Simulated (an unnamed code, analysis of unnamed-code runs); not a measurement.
## Preparing Ba2ZnF6 (I4/mmm) as a host crystal

Aim: the runs on the perfect crystal Ba2ZnF6 (I4/mmm) that a defect calculation needs first.

Main program and level: unnamed code; plane-wave PAW DFT, PBEsol; single point of the host's primitive cell on a dense mesh; PAW set soft_1, in the first sound run; inputs show where later runs differ.

Report form: the programs' logs are mostly left out.

### Step 1. Starting point

It takes space group I4/mmm (No. 139, tetragonal). Conventional cell: a = 4.108 Å, b = 4.108 Å, c = 15.851 Å, α = 90.00°, β = 90.00°, γ = 90.00°. Nearest to Ba lie 12 F at 2.58 to 3.16 Å. Zn has 6 F at 1.94 to 2.05 Å nearest. Nearest to F lie 1 Zn at 1.94 Å and 4 Ba at 2.94 Å. Nearest to F lie 2 Zn at 2.05 Å and 4 Ba at 3.16 Å. Nearest to F lie 4 Ba at 2.58 Å. Farther neighbours and most contacts between anions are not listed.

### Step 2. Primitive cell on a dense mesh

A dense mesh gives the host's converged energy, against which the supercell's sampling is tested.

Contents of dense/input.yaml:

```yaml
crystal:
  lattice:
    - [-2.0538989683, 2.0538989683, 7.9257012594]
    - [2.0538989683, -2.0538989683, 7.9257012594]
    - [2.0538989683, 2.0538989683, -7.9257012594]
  atoms:
    - { symbol: Ba, position: [0.8488405789, 0.8488405789, 0.0] }
    - { symbol: Ba, position: [0.1511594211, 0.1511594211, 0.0] }
    - { symbol: Zn, position: [0.5, 0.5, 0.0] }
    - { symbol: F, position: [0.6223545055, 0.6223545055, 0.0] }
    - { symbol: F, position: [0.3776454945, 0.3776454945, 0.0] }
    - { symbol: F, position: [0.5, 0.0, 0.5] }
    - { symbol: F, position: [0.25, 0.75, 0.5] }
    - { symbol: F, position: [0.75, 0.25, 0.5] }
    - { symbol: F, position: [0.0, 0.5, 0.5] }
basis:
  ecutwfc: 420
  xc_grid: 2
hamiltonian:
  xc: pbesol
  pseudopotentials: { kind: paw, paw: { folder: soft_1 }, xc_functional: pbe }
kpoints:
  mp_grid: { grid: [10, 10, 10] }
scf:
  occupations: { method: fermi_dirac, width: 0.01 }
  max_iter: 80
```

Run with:

```sh
> dft run input.yaml --threads 4 --pin off --max-ram 7536MiB --backend cpu --events-out ev --progress --plain --runs-dir out
```

Elapsed: 15 s, on 4 threads of Arm Neoverse V1, shared host; peak memory 0.75 GiB.

### Step 3. Self-consistent run

This step: plane-wave PAW DFT, PBEsol; single point of the defect-free supercell, a test of its k-points; PAW set soft_1 (unnamed code).

System of this step: Ba2ZnF6 (I4/mmm). The cell holds 54 atoms: 12 Ba, 6 Zn and 36 F. Its edges and angles: a = 8.216 Å, b = 12.323 Å, c = 8.441 Å, α = 104.1°, β = 104.1°, γ = 90.0°.

Contents of pristine.sampling/input.yaml:

```yaml
crystal:
  lattice:
    - [0.0, -8.2155958734, 0.0]
    - [12.3233938101, 0.0, 0.0]
    - [-2.0538989683, 2.0538989683, 7.9257012594]
  atoms:
    - { symbol: Ba, position: [0.4244202894, 0.2829468596, 0.6976811579] }
    - { symbol: Ba, position: [0.0755797106, 0.0503864737, 0.3023188421] }
    - { symbol: Zn, position: [0.25, 0.1666666667, 0.0] }
    - { symbol: F, position: [0.3111772528, 0.2074515018, 0.2447090109] }
    - { symbol: F, position: [0.1888227472, 0.1258818315, 0.7552909891] }
    - { symbol: F, position: [0.25, 0.0, 0.0] }
    - { symbol: F, position: [0.125, 0.25, 0.5] }
    - { symbol: F, position: [0.375, 0.0833333333, 0.5] }
[... 42 atom lines left out ...]
    - { symbol: F, position: [0.75, 0.6666666667, 0.0] }
    - { symbol: F, position: [0.625, 0.9166666667, 0.5] }
    - { symbol: F, position: [0.875, 0.75, 0.5] }
    - { symbol: F, position: [0.5, 0.8333333333, 0.0] }
basis:
  ecutwfc: 420
  xc_grid: 2
hamiltonian:
  xc: pbesol
  pseudopotentials: { kind: paw, paw: { folder: soft_1 }, xc_functional: pbe }
kpoints:
  mp_grid: { grid: [1, 1, 1] }
scf:
  occupations: { method: fermi_dirac, width: 0.01 }
  max_iter: 80
```

Elapsed: 7.1 s, on 4 threads; peak memory 0.99 GiB; 26 s of CPU time.

Numbers from this step:

| Item | Value |
| --- | --- |
| energy over dense mesh | 3.37e-4 eV/atom |

### Step 4. Defect free supercell relaxed from its symmetric sites

This cell, the one that will hold the defects, is built from the relaxed host. Its coarser k-points can move the atoms a little, so it is relaxed from the symmetric sites, as the reference for the test of stability.

This step: plane-wave PAW DFT, PBEsol; relaxation of the defect-free supercell from its symmetric sites; PAW set soft_1 (unnamed code).

pristine.symmetric/input.yaml, as its differences from pristine.sampling/input.yaml of step 3:

```diff
@@ -71 +71,12 @@
   max_iter: 80
+output:
+  forces: true
+relax:
+  f_tol: 0.01
+  max_steps: 60
+  escape_saddle: false
+checkpoint:
+  write: "../pristine.symmetric.run"
+  compress: false
+  write_wavefunctions: false
+  write_every: 100000
```

Wall time 21 s (4 threads); peak memory 1 GiB.

Step by step:

```tsv
step	energy less that of the first step (eV)	largest force component (eV/Å)
1	0.0000	0.0228
2	0.0016	0.0680
3	-0.0010	0.0073
4	-0.0011	0.0017
```

Relaxation step 2 was tried and not accepted.

The run keeps the 12 symmetry operations that it works with, so distortions that break them were not tested.

From the first step to the last the energy fell by 0.001 eV, and the largest move was 0.006 Å (F17 and 11 other atoms alike).

### Step 5. Defect free supercell relaxed from displaced atoms

This step: plane-wave PAW DFT, PBEsol; relaxation of the defect-free supercell from random displacements, a test of the host's stability; PAW set soft_1 (unnamed code).

pristine.rattled/input.yaml, as its differences from pristine.symmetric/input.yaml of step 4:

```diff
@@ -75,6 +75,6 @@
   f_tol: 0.01
-  max_steps: 60
-  escape_saddle: false
+  max_steps: 120
+  random_displacement: { amplitude: 0.08, seed: 3006 }
 checkpoint:
-  write: "../pristine.symmetric.run"
+  write: "../pristine.rattled.run"
   compress: false
```

It took 61 s on 4 threads; peak memory 1 GiB; 3.9 min of CPU time.

Relaxation path:

```tsv
step	energy less that of the first step (eV)	largest force component (eV/Å)
1	0.0000	1.3374
2	-0.2348	0.9951
3	-0.8791	0.1916
4	-0.9738	0.0695
5	-1.0185	0.0641
6	-1.0273	0.0705
7	-1.0484	0.0142
8	-1.0505	0.0051
9	-1.0499	0.0473
10	-1.0509	0.0199
11	-1.0509	0.0238
12	-1.0512	0.0013
```

Relaxation steps 9, 11 were tried and not accepted.

The atoms that moved most (Å, from the sites as typed, ahead of the random displacement, the mean shift of all atoms taken out):

```tsv
atom	dx	dy	dz	length
F36	-0.009	0.000	0.478	0.478
F24	0.004	0.468	0.004	0.468
F51	-0.005	-0.459	0.020	0.459
F18	-0.439	0.003	0.004	0.439
F27	0.426	-0.003	0.101	0.438
F45	0.410	0.000	-0.002	0.410
F54	-0.401	-0.009	-0.075	0.408
F9	0.004	0.000	-0.388	0.388
```

The relaxation ends 19 meV an atom lower than the displaced start, with a largest force component of 0.0013 eV/Å.

### Step 6. What came out

- supercell relaxed in its symmetry less the displaced and relaxed one: 0.185 eV
- energy an atom at the zone centre alone less that on the dense mesh: 0.000 eV

Step 5: The energy fell by 1.051 eV from the randomly displaced start; against the sites as typed, F36 ends farthest off, by 0.48 Å, once the mean shift is taken out. The symmetric structure is not the lowest in this supercell: displaced atoms fall into a lower one. All at zero temperature.

[Logs are printed without paths, hosts, clocks, repeated set-up lines and the standing remarks that a program may print on its own settings, such as how far it seeks lower states.]

[Hosts, paths, dates, database ids (printed as entryN), source tags and the programs' standing remarks are cut or masked in the printed files.]

[Runs of the host that timed out are not shown.]

[For some hosts the program warned that the k-mesh of the response run may be too coarse for force constants and the static dielectric constant; such warnings are not always shown.]
